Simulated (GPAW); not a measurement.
# I K-edge XANES of I (C2/m)

How does the I K edge of I (C2/m) move when the bonds are compressed or stretched?

Main program and level: GPAW 26.7.0; X-ray absorption from dipole matrix elements to empty bands, plane-wave PAW LDA.

Report form: the programs' logs are mostly left out.

This is not the structure that I takes at ambient pressure and room temperature (space group No. 64); it is a model or a phase of other conditions.

### 1. The structure

The structure is monoclinic, space group C2/m (No. 12). Conventional cell: a = 5.077 Å, b = 7.413 Å, c = 2.880 Å, α = 90.00°, β = 124.24°, γ = 90.00°. Nearest to I lie 2 I at 2.88 Å.

### 2. Ground state of the crystal

A plain self-consistent run shows whether there is a gap, which decides the set-up of the core-hole run.

Input file scf.py:

```python
import numpy as np
from ase import Atoms
from ase.parallel import parprint, paropen
from gpaw import GPAW, PW, FermiDirac, Mixer, MixerDif, setup_paths
from gpaw.test import gen
setup_paths.insert(0, '.')
gen('I', name='nch1s', xcname='LDA', corehole=(1, 0, 0), write_xml=True)
from gpaw.mpi import world
world.barrier()

atoms = Atoms('I',
    cell=[[2.53834658, -3.70662494, 0],
     [2.53834658, 3.70662494, 0],
     [-1.62087484, 0, 2.3810978]],
    scaled_positions=[[0.5, 0.5, 0.5]],
    pbc=True)
atoms.calc = calc = GPAW(legacy_gpaw=True, mode=PW(430), xc='LDA', setups={0: 'nch1s'},
    kpts={'size': (7, 7, 10), 'gamma': True}, occupations=FermiDirac(0.05),
    charge=0, mixer=Mixer(0.1, 5, 50), maxiter=150,
    convergence={'density': 0.0001}, txt='scf.txt')
energy = atoms.get_potential_energy() + calc.get_reference_energy()
ef = calc.get_fermi_level()
out = dict(energy=energy, fermi=ef, forces=atoms.get_forces().tolist())
parprint(f'all-electron energy {energy:.4f} eV, Fermi level {ef:.4f} eV')
ev = np.array([[calc.get_eigenvalues(k, s) for k in range(len(calc.get_ibz_k_points()))] for s in range(calc.get_number_of_spins())])
out['homo'], out['lumo'], out['counts'] = ev[ev < ef].max(), ev[ev > ef].min(), sorted(set((ev < ef).sum((0, 2)).tolist()))
out['filled'] = (ev[:, 0] < ef).sum(1).tolist()
import json
with paropen('out.json', 'w') as f:
    json.dump(out, f)
```

Run with:

```console
$ OMP_NUM_THREADS=1 mpirun -n 2 gpaw python scf.py
```

Elapsed: 6.4 s, on 2 MPI ranks of Arm Neoverse V2, shared host; peak memory 0.16 GiB; 13 s of CPU time.

The mesh shows no gap, so the system is treated as a metal and the core electron is put at the Fermi level (neutral cell).

### 3. Supercell without a hole, the energy reference

The photon energy needs a difference of total energies, so the cell and mesh of the coming hole run are first run without a hole.

scf.py, as its differences from that of step 2:

```diff
@@ -10,10 +10,14 @@
 
-atoms = Atoms('I',
-    cell=[[2.53834658, -3.70662494, 0],
-     [2.53834658, 3.70662494, 0],
-     [-1.62087484, 0, 2.3810978]],
-    scaled_positions=[[0.5, 0.5, 0.5]],
+atoms = Atoms('I5',
+    cell=[[-0.70340309, -3.70662494, 4.76219559],
+     [-0.70340309, 3.70662494, 4.76219559],
+     [-6.697568, 0, 2.3810978]],
+    scaled_positions=[[0.2, 0.2, 0.7],
+     [0.4, 0.4, 0.9],
+     [0.6, 0.6, 0.1],
+     [0.8, 0.8, 0.3],
+     [0, 0, 0.5]],
     pbc=True)
 atoms.calc = calc = GPAW(legacy_gpaw=True, mode=PW(430), xc='LDA', setups={0: 'nch1s'},
-    kpts={'size': (7, 7, 10), 'gamma': True}, occupations=FermiDirac(0.05),
+    kpts={'size': (3, 3, 3), 'gamma': True}, occupations=FermiDirac(0.1),
     charge=0, mixer=Mixer(0.1, 5, 50), maxiter=150,
```

It took 8.7 s on 2 MPI ranks; peak memory 0.2 GiB.

Reference energy: -966926.496 eV with the cores included.

### 4. Spectrum with XCH, I atom 1

The holes are 6.1 Å apart. In GPAW the data set carries the hole's charge, so charge=0 means a charged cell and charge=-1 a neutral one. The excited electron is kept in the cell, where it fills the lowest empty states and screens the hole. After the field has converged, empty bands are computed with the density fixed and the dipole matrix elements are summed.

The absorber has 2 I at 2.88 Å (linear, site symmetry 2/m).

Input file xas.py:

```python
import numpy as np
from ase import Atoms
from ase.parallel import parprint, paropen
from gpaw import GPAW, PW, FermiDirac, Mixer, MixerDif, setup_paths
from gpaw.test import gen
setup_paths.insert(0, '.')
gen('I', name='fch1s', xcname='LDA', corehole=(1, 0, 1), write_xml=True)
from gpaw.mpi import world
world.barrier()

atoms = Atoms('I5',
    cell=[[-0.70340309, -3.70662494, 4.76219559],
     [-0.70340309, 3.70662494, 4.76219559],
     [-6.697568, 0, 2.3810978]],
    scaled_positions=[[0.2, 0.2, 0.7],
     [0.4, 0.4, 0.9],
     [0.6, 0.6, 0.1],
     [0.8, 0.8, 0.3],
     [0, 0, 0.5]],
    pbc=True)
atoms.calc = calc = GPAW(legacy_gpaw=True, mode=PW(430), xc='LDA', setups={0: 'fch1s'},
    kpts={'size': (3, 3, 3), 'gamma': True}, occupations=FermiDirac(0.1),
    charge=-1, mixer=Mixer(0.1, 5, 50), maxiter=150,
    convergence={'density': 0.0001}, txt='scf.txt')
energy = atoms.get_potential_energy() + calc.get_reference_energy()
ef = calc.get_fermi_level()
out = dict(energy=energy, fermi=ef, forces=atoms.get_forces().tolist())
parprint(f'all-electron energy {energy:.4f} eV, Fermi level {ef:.4f} eV')
ev = np.array([[calc.get_eigenvalues(k, s) for k in range(len(calc.get_ibz_k_points()))] for s in range(calc.get_number_of_spins())])
out['homo'], out['lumo'], out['counts'] = ev[ev < ef].max(), ev[ev > ef].min(), sorted(set((ev < ef).sum((0, 2)).tolist()))
out['filled'] = (ev[:, 0] < ef).sum(1).tolist()

from ase.units import Ha
from gpaw.xas import dipole_matrix_elements
nb = int(calc.get_number_of_electrons() / 2) + 136
top, nb = nb, nb + 8 + nb // 12
nscf = calc.fixed_density(kpts={'size': (3, 3, 3), 'gamma': True}, nbands=nb,
    convergence={'bands': top, 'eigenstates': 1e-5}, maxiter=60, txt='nscf.txt')
cell = atoms.cell.array
ops = [cell.T @ U.T @ np.linalg.inv(cell.T) for U in nscf.wfs.kd.symmetry.op_scc]
E = np.arange(-6, 34, 0.1)
fwhm = np.interp(E, [4, 25], [10.6, 10.6])
Y, X, zero, highest = 0, 0, 1e9, 1e9
for spin in range(nscf.get_number_of_spins()):
    wfs = nscf.wfs
    A = dipole_matrix_elements(wfs.setups[0])
    eps = np.zeros((wfs.kd.nibzkpts, nb))
    d = np.zeros((3, A.shape[1], wfs.kd.nibzkpts, nb), complex)
    for kpt in wfs.kpt_u:
        if kpt.s == spin and 0 in kpt.P_ani:
            eps[kpt.k] = kpt.eps_n * Ha
            d[:, :, kpt.k] = (kpt.weight * wfs.nspins / 2) ** 0.5 * np.inner(A, kpt.P_ani[0])
    world.sum(eps)
    world.sum(d)
    T = np.einsum('amkn,bmkn->abkn', d, d.conj()).real
    T = sum(np.einsum('ai,ijkn,bj->abkn', R, T, R) for R in ops) / len(ops)
    empty = eps > ef
    zero, highest = min(zero, eps[empty].min()), min(highest, eps[:, top - 1].min())
    lines = [(eps, T, empty)] if spin == 0 else lines + [(eps, T, empty)]
for eps, T, empty in lines:
    f = np.einsum('aakn->akn', T).reshape(3, -1)
    x = eps.ravel() - zero
    w = np.interp(x, E, fwhm) / 2.35482
    g = np.exp(-0.5 * ((E[:, None] - x) / w) ** 2) / (w * (2 * np.pi) ** 0.5)
    Y = Y + (f * empty.ravel()) @ g.T
    X = X + (f * ~empty.ravel()) @ g.T
out.update(E=E.round(2).tolist(), xas=Y.tolist(), xes=X.tolist(), zero=zero, valid=highest - zero, nk=len(eps), nb=nb)
for i in range(0, len(E), 10):
    parprint(f'{E[i]:7.2f}', *(f'{v:10.3e}' for v in Y[:, i]))
import json
with paropen('out.json', 'w') as f:
    json.dump(out, f)
```

Run with:

```console
$ OMP_NUM_THREADS=1 mpirun -n 2 gpaw python xas.py
```

It took 1.7 min on 2 MPI ranks; peak memory 0.33 GiB.

The I K spectrum, I atom 1, excited-electron core hole (neutral cell) (energy from the lowest empty level; intensity scaled to a mean of 1 over the first 20 eV; polarised curves are means over the symmetry-equivalent atoms):

```tsv
E (eV)	isotropic	ε ∥ x	ε ∥ y	ε ∥ z
-2.0	0.32	0.33	0.08	0.56
-1.5	0.36	0.36	0.10	0.62
-1.0	0.40	0.40	0.13	0.67
-0.5	0.44	0.44	0.15	0.72
0.0	0.48	0.48	0.18	0.77
0.5	0.52	0.52	0.22	0.81
1.0	0.56	0.56	0.26	0.85
1.5	0.59	0.59	0.30	0.89
2.0	0.63	0.63	0.35	0.91
2.5	0.66	0.66	0.40	0.93
3.0	0.70	0.69	0.45	0.95
3.5	0.73	0.73	0.51	0.96
4.0	0.76	0.76	0.56	0.96
4.5	0.79	0.79	0.62	0.96
5.0	0.82	0.81	0.68	0.96
5.5	0.84	0.84	0.73	0.95
6.0	0.87	0.87	0.78	0.95
6.5	0.89	0.89	0.83	0.94
7.0	0.91	0.92	0.88	0.94
7.5	0.93	0.94	0.92	0.94
8.0	0.96	0.96	0.96	0.94
8.5	0.98	0.98	1.00	0.95
9.0	1.00	1.01	1.03	0.95
9.5	1.02	1.03	1.06	0.97
10.0	1.04	1.05	1.08	0.98
10.5	1.06	1.07	1.10	1.00
11.0	1.08	1.09	1.12	1.02
11.5	1.10	1.11	1.14	1.04
12.0	1.11	1.13	1.15	1.06
12.5	1.13	1.14	1.17	1.09
13.0	1.15	1.16	1.18	1.11
13.5	1.17	1.18	1.19	1.14
14.0	1.18	1.19	1.20	1.16
14.5	1.20	1.20	1.22	1.18
15.0	1.22	1.22	1.23	1.20
15.5	1.23	1.23	1.24	1.22
16.0	1.24	1.24	1.26	1.23
16.5	1.26	1.25	1.27	1.25
17.0	1.27	1.26	1.28	1.26
17.5	1.28	1.27	1.30	1.27
18.0	1.29	1.28	1.31	1.28
18.5	1.30	1.28	1.32	1.29
19.0	1.31	1.29	1.33	1.30
19.5	1.31	1.30	1.34	1.30
20.0	1.32	1.30	1.34	1.31
20.5	1.33	1.31	1.35	1.32
21.0	1.33	1.32	1.35	1.32
21.5	1.33	1.32	1.35	1.33
22.0	1.34	1.33	1.35	1.34
22.5	1.34	1.33	1.35	1.34
23.0	1.34	1.33	1.35	1.35
23.5	1.35	1.34	1.34	1.35
24.0	1.35	1.34	1.34	1.36
24.5	1.35	1.35	1.33	1.37
25.0	1.35	1.35	1.32	1.37
25.5	1.34	1.35	1.31	1.37
26.0	1.34	1.35	1.30	1.38
26.5	1.34	1.35	1.29	1.38
27.0	1.34	1.35	1.28	1.38
27.5	1.33	1.34	1.27	1.38
28.0	1.33	1.34	1.27	1.37
28.5	1.32	1.34	1.26	1.37
29.0	1.31	1.33	1.25	1.36
29.5	1.31	1.32	1.24	1.35
30.0	1.30	1.31	1.24	1.34
30.5	1.29	1.30	1.23	1.33
31.0	1.28	1.29	1.23	1.32
31.5	1.27	1.28	1.23	1.30
32.0	1.26	1.27	1.22	1.29
```

Main maxima below 29 eV (height): 24.4 eV (1.35). A K edge sees empty p states on the absorber.

The energy difference (zero at 33233 eV) isn't read as a photon energy: for so heavy an absorber the terms left out (the hole's spin, the functional's error) amount to tens of eV or more.

### 5. Supercell without a hole, the energy reference

The cell changes for the next run, so it gets a reference energy of its own.

The cell differs from the one that the last finished run ended in (a 6.076 → 6.014 Å, b 6.076 → 6.014 Å, c 7.108 → 7.036 Å).

scf.py, as its differences from that of step 3:

```diff
@@ -11,5 +11,5 @@
 atoms = Atoms('I5',
-    cell=[[-0.70340309, -3.70662494, 4.76219559],
-     [-0.70340309, 3.70662494, 4.76219559],
-     [-6.697568, 0, 2.3810978]],
+    cell=[[-0.69629753, -3.66918172, 4.71408932],
+     [-0.69629753, 3.66918172, 4.71408932],
+     [-6.62991117, 0, 2.35704466]],
     scaled_positions=[[0.2, 0.2, 0.7],
```

Run with:

```console
$ OMP_NUM_THREADS=1 mpirun -n 2 gpaw python scf.py
```

Run time: 9.4 s. Hardware: 2 MPI ranks; peak memory 0.2 GiB.

Reference energy: -966926.501 eV with the cores included.

### 6. Spectrum with XCH, I atom 1

Shorter bonds are expected to push antibonding states and scattering resonances up, and longer ones down; the cell is scaled to test that.

Changed against the first core-hole run: volume scale from 1 to 0.97.

xas.py, as its differences from that of step 4:

```diff
@@ -11,5 +11,5 @@
 atoms = Atoms('I5',
-    cell=[[-0.70340309, -3.70662494, 4.76219559],
-     [-0.70340309, 3.70662494, 4.76219559],
-     [-6.697568, 0, 2.3810978]],
+    cell=[[-0.69629753, -3.66918172, 4.71408932],
+     [-0.69629753, 3.66918172, 4.71408932],
+     [-6.62991117, 0, 2.35704466]],
     scaled_positions=[[0.2, 0.2, 0.7],
@@ -34,3 +34,3 @@
 from gpaw.xas import dipole_matrix_elements
-nb = int(calc.get_number_of_electrons() / 2) + 136
+nb = int(calc.get_number_of_electrons() / 2) + 132
 top, nb = nb, nb + 8 + nb // 12
```

Run with:

```console
$ OMP_NUM_THREADS=1 mpirun -n 2 gpaw python xas.py
```

Run time: 98 s. Hardware: 2 MPI ranks; peak memory 0.33 GiB; 3.3 min of CPU time.

```tsv
E (eV)	first run	this run
-2.0	0.32	0.32
-1.0	0.40	0.40
0.0	0.48	0.48
1.0	0.56	0.56
2.0	0.63	0.64
3.0	0.70	0.71
4.0	0.76	0.77
5.0	0.82	0.83
6.0	0.87	0.88
7.0	0.91	0.92
8.0	0.96	0.96
9.0	1.00	1.00
10.0	1.04	1.04
11.0	1.08	1.07
12.0	1.11	1.11
13.0	1.15	1.14
14.0	1.18	1.17
15.0	1.22	1.20
16.0	1.24	1.23
17.0	1.27	1.26
18.0	1.29	1.28
19.0	1.31	1.29
20.0	1.32	1.31
21.0	1.33	1.32
22.0	1.34	1.33
23.0	1.34	1.33
24.0	1.35	1.34
25.0	1.35	1.34
26.0	1.34	1.34
27.0	1.34	1.33
28.0	1.33	1.33
29.0	1.31	1.31
30.0	1.30	1.30
31.0	1.28	1.28
32.0	1.26	1.26
```

The scaled spectrum changes by 1 % r.m.s. The highest intensity below 24 eV stays at 23.8 eV.

The photon energy of the zero moves by +0.07 eV.

### 7. Supercell without a hole, the energy reference

The cell differs from the one that the last finished run ended in (a 6.014 → 6.195 Å, b 6.014 → 6.195 Å, c 7.036 → 7.248 Å).

scf.py, as its differences from that of step 5:

```diff
@@ -11,5 +11,5 @@
 atoms = Atoms('I5',
-    cell=[[-0.69629753, -3.66918172, 4.71408932],
-     [-0.69629753, 3.66918172, 4.71408932],
-     [-6.62991117, 0, 2.35704466]],
+    cell=[[-0.71719881, -3.77932231, 4.85559569],
+     [-0.71719881, 3.77932231, 4.85559569],
+     [-6.82892621, 0, 2.42779785]],
     scaled_positions=[[0.2, 0.2, 0.7],
```

Run with:

```console
$ OMP_NUM_THREADS=1 mpirun -n 2 gpaw python scf.py
```

Elapsed: 9.5 s, on 2 MPI ranks; peak memory 0.21 GiB; 19 s of CPU time.

Reference energy: -966926.412 eV with the cores included.

### 8. Spectrum with XCH, I atom 1

Changed against the first core-hole run: volume scale from 1 to 1.06.

xas.py, as its differences from that of step 6:

```diff
@@ -11,5 +11,5 @@
 atoms = Atoms('I5',
-    cell=[[-0.69629753, -3.66918172, 4.71408932],
-     [-0.69629753, 3.66918172, 4.71408932],
-     [-6.62991117, 0, 2.35704466]],
+    cell=[[-0.71719881, -3.77932231, 4.85559569],
+     [-0.71719881, 3.77932231, 4.85559569],
+     [-6.82892621, 0, 2.42779785]],
     scaled_positions=[[0.2, 0.2, 0.7],
@@ -34,3 +34,3 @@
 from gpaw.xas import dipole_matrix_elements
-nb = int(calc.get_number_of_electrons() / 2) + 132
+nb = int(calc.get_number_of_electrons() / 2) + 144
 top, nb = nb, nb + 8 + nb // 12
```

Run with:

```console
$ OMP_NUM_THREADS=1 mpirun -n 2 gpaw python xas.py
```

The job ended after 1.7 min (2 MPI ranks; peak memory 0.35 GiB; 3.4 min of CPU time).

```tsv
E (eV)	first run	this run
-2.0	0.32	0.32
-1.0	0.40	0.39
0.0	0.48	0.47
1.0	0.56	0.54
2.0	0.63	0.61
3.0	0.70	0.68
4.0	0.76	0.74
5.0	0.82	0.79
6.0	0.87	0.84
7.0	0.91	0.89
8.0	0.96	0.94
9.0	1.00	0.99
10.0	1.04	1.04
11.0	1.08	1.08
12.0	1.11	1.13
13.0	1.15	1.17
14.0	1.18	1.20
15.0	1.22	1.24
16.0	1.24	1.27
17.0	1.27	1.29
18.0	1.29	1.31
19.0	1.31	1.33
20.0	1.32	1.34
21.0	1.33	1.35
22.0	1.34	1.36
23.0	1.34	1.36
24.0	1.35	1.36
25.0	1.35	1.35
26.0	1.34	1.35
27.0	1.34	1.34
28.0	1.33	1.32
29.0	1.31	1.31
30.0	1.30	1.29
31.0	1.28	1.28
32.0	1.26	1.27
```

Against the first run the r.m.s. difference is 2 %. The highest intensity below 24 eV goes from 23.8 eV (1.35) to 23.2 eV (1.36).

The photon energy of the zero moves by -0.13 eV.

### 9. Supercell without a hole, the energy reference

The cell differs from the one that the last finished run ended in (a 6.195 → 6.253 Å, b 6.195 → 6.253 Å, c 7.248 → 7.315 Å).

scf.py, as its differences from that of step 7:

```diff
@@ -11,5 +11,5 @@
 atoms = Atoms('I5',
-    cell=[[-0.71719881, -3.77932231, 4.85559569],
-     [-0.71719881, 3.77932231, 4.85559569],
-     [-6.82892621, 0, 2.42779785]],
+    cell=[[-0.723902, -3.81464513, 4.90097772],
+     [-0.723902, 3.81464513, 4.90097772],
+     [-6.89275165, 0, 2.45048886]],
     scaled_positions=[[0.2, 0.2, 0.7],
```

Run with:

```console
$ OMP_NUM_THREADS=1 mpirun -n 2 gpaw python scf.py
```

The job ended after 8.8 s (2 MPI ranks; peak memory 0.21 GiB).

Reference energy: -966926.342 eV with the cores included.

### 10. Spectrum with XCH, I atom 1

Changed against the first core-hole run: volume scale from 1 to 1.09.

xas.py, as its differences from that of step 8:

```diff
@@ -11,5 +11,5 @@
 atoms = Atoms('I5',
-    cell=[[-0.71719881, -3.77932231, 4.85559569],
-     [-0.71719881, 3.77932231, 4.85559569],
-     [-6.82892621, 0, 2.42779785]],
+    cell=[[-0.723902, -3.81464513, 4.90097772],
+     [-0.723902, 3.81464513, 4.90097772],
+     [-6.89275165, 0, 2.45048886]],
     scaled_positions=[[0.2, 0.2, 0.7],
@@ -34,3 +34,3 @@
 from gpaw.xas import dipole_matrix_elements
-nb = int(calc.get_number_of_electrons() / 2) + 144
+nb = int(calc.get_number_of_electrons() / 2) + 148
 top, nb = nb, nb + 8 + nb // 12
```

Run with:

```console
$ OMP_NUM_THREADS=1 mpirun -n 2 gpaw python xas.py
```

It took 1.8 min on 2 MPI ranks; peak memory 0.35 GiB; 3.6 min of CPU time.

```tsv
E (eV)	first run	this run
-2.0	0.32	0.32
-1.0	0.40	0.39
0.0	0.48	0.46
1.0	0.56	0.53
2.0	0.63	0.60
3.0	0.70	0.66
4.0	0.76	0.72
5.0	0.82	0.78
6.0	0.87	0.83
7.0	0.91	0.89
8.0	0.96	0.94
9.0	1.00	0.99
10.0	1.04	1.04
11.0	1.08	1.08
12.0	1.11	1.13
13.0	1.15	1.17
14.0	1.18	1.21
15.0	1.22	1.25
16.0	1.24	1.28
17.0	1.27	1.30
18.0	1.29	1.32
19.0	1.31	1.34
20.0	1.32	1.35
21.0	1.33	1.36
22.0	1.34	1.36
23.0	1.34	1.36
24.0	1.35	1.36
25.0	1.35	1.35
26.0	1.34	1.35
27.0	1.34	1.33
28.0	1.33	1.32
29.0	1.31	1.31
30.0	1.30	1.29
31.0	1.28	1.28
32.0	1.26	1.27
```

Against the first run the r.m.s. difference is 2 %. The highest intensity below 24 eV goes from 23.8 eV (1.35) to 22.8 eV (1.36).

The photon energy of the zero moves by -0.18 eV.

### 11. The volumes side by side

```tsv
volume	nearest distance (Å)	shift of the zero (eV)	maximum 1 (eV above own zero)
0.97	2.851	+0.07	25.0
1	2.880	+0.00	24.4
1.06	2.937	-0.13	23.2
1.09	2.964	-0.18	22.8
```

The curves, each shifted by its zero's change so that they share one photon-energy axis, counted from the zero at V × 1:

```tsv
E (eV)	V × 0.97	V × 1	V × 1.06	V × 1.09
-2.0	0.32	0.32	0.33	0.33
-1.0	0.40	0.40	0.40	0.40
0.0	0.48	0.48	0.48	0.47
1.0	0.56	0.56	0.55	0.55
2.0	0.63	0.63	0.62	0.61
3.0	0.70	0.70	0.68	0.68
4.0	0.77	0.76	0.74	0.73
5.0	0.82	0.82	0.80	0.79
6.0	0.87	0.87	0.85	0.84
7.0	0.92	0.91	0.90	0.89
8.0	0.96	0.96	0.95	0.95
9.0	1.00	1.00	1.00	1.00
10.0	1.04	1.04	1.04	1.05
11.0	1.07	1.08	1.09	1.09
12.0	1.11	1.11	1.13	1.14
13.0	1.14	1.15	1.17	1.18
14.0	1.17	1.18	1.21	1.22
15.0	1.20	1.22	1.24	1.25
16.0	1.23	1.24	1.27	1.28
17.0	1.25	1.27	1.29	1.31
18.0	1.27	1.29	1.31	1.33
19.0	1.29	1.31	1.33	1.34
20.0	1.31	1.32	1.34	1.35
21.0	1.32	1.33	1.35	1.36
22.0	1.33	1.34	1.36	1.36
23.0	1.33	1.34	1.36	1.36
24.0	1.34	1.35	1.36	1.36
25.0	1.34	1.35	1.35	1.35
26.0	1.34	1.34	1.35	1.34
27.0	1.33	1.34	1.33	1.33
28.0	1.33	1.33	1.32	1.32
29.0	1.32	1.31	1.31	1.30
30.0	1.30	1.30	1.29	1.29
31.0	1.28	1.28	1.28	1.28
32.0	1.26	1.26	1.26	1.27
```

### 12. What came out

| Property | Result |
| --- | --- |
| absorber and edge | I K, atom 1 of the ground-state input (counted from 1) |
| surroundings | 2 I at 2.88 Å (linear, site symmetry 2/m) |
| highest intensity below 24 eV | 23.8 eV above the zero, height 1.35 |

From V × 0.97 to V × 1.09 the nearest distance grows by 0.113 Å and the zero moves by -0.26 eV. Above their own zero, the maxima move from 25.0 to 22.8 eV. The I K edge of atom 1, with 2 I at 2.88 Å (linear, site symmetry 2/m), has its main maxima at 24.4 eV (1.35) above the zero (Gaussian full width 10.6 eV). At the I K edge of atom 1 polarisation matters most near 0.8 eV, where the curves differ by 0.6 on this scale. The script folds with a Gaussian, whereas the core hole's own line is a Lorentzian, so the onset is too steep and the first peak too high. The primitive cell holds an odd number of electrons, so a spin-paired run has to come out metallic; that is right for a metal, but some such compounds are magnetic or distorted insulators. The holes are only 6.1 Å apart, so the shape is probably not converged with cell size; no larger cell was run here. Lifetime broadening is put in by hand, and intensities beyond about 20 eV depend on it and on the partial waves. The structure is a computed Materials Project entry and may be a hypothetical form.

[Logs are printed without paths, hosts, clocks, repeated set-up lines and the standing remarks that a program may print on its own settings, such as how far it seeks lower states.]

[Hosts, paths, dates, database ids (printed as entryN), source tags and the programs' standing remarks are cut or masked in the printed files.]

[Lists of maxima count a maximum above −3 eV only where it reaches 4 % of the highest in the window and stands out from its surroundings by 2 % of it (1.5 % where it reaches 55 %); shoulders and weaker maxima are passed over, and of the rest the first, up to two pre-edge ones and the few strongest are named.]
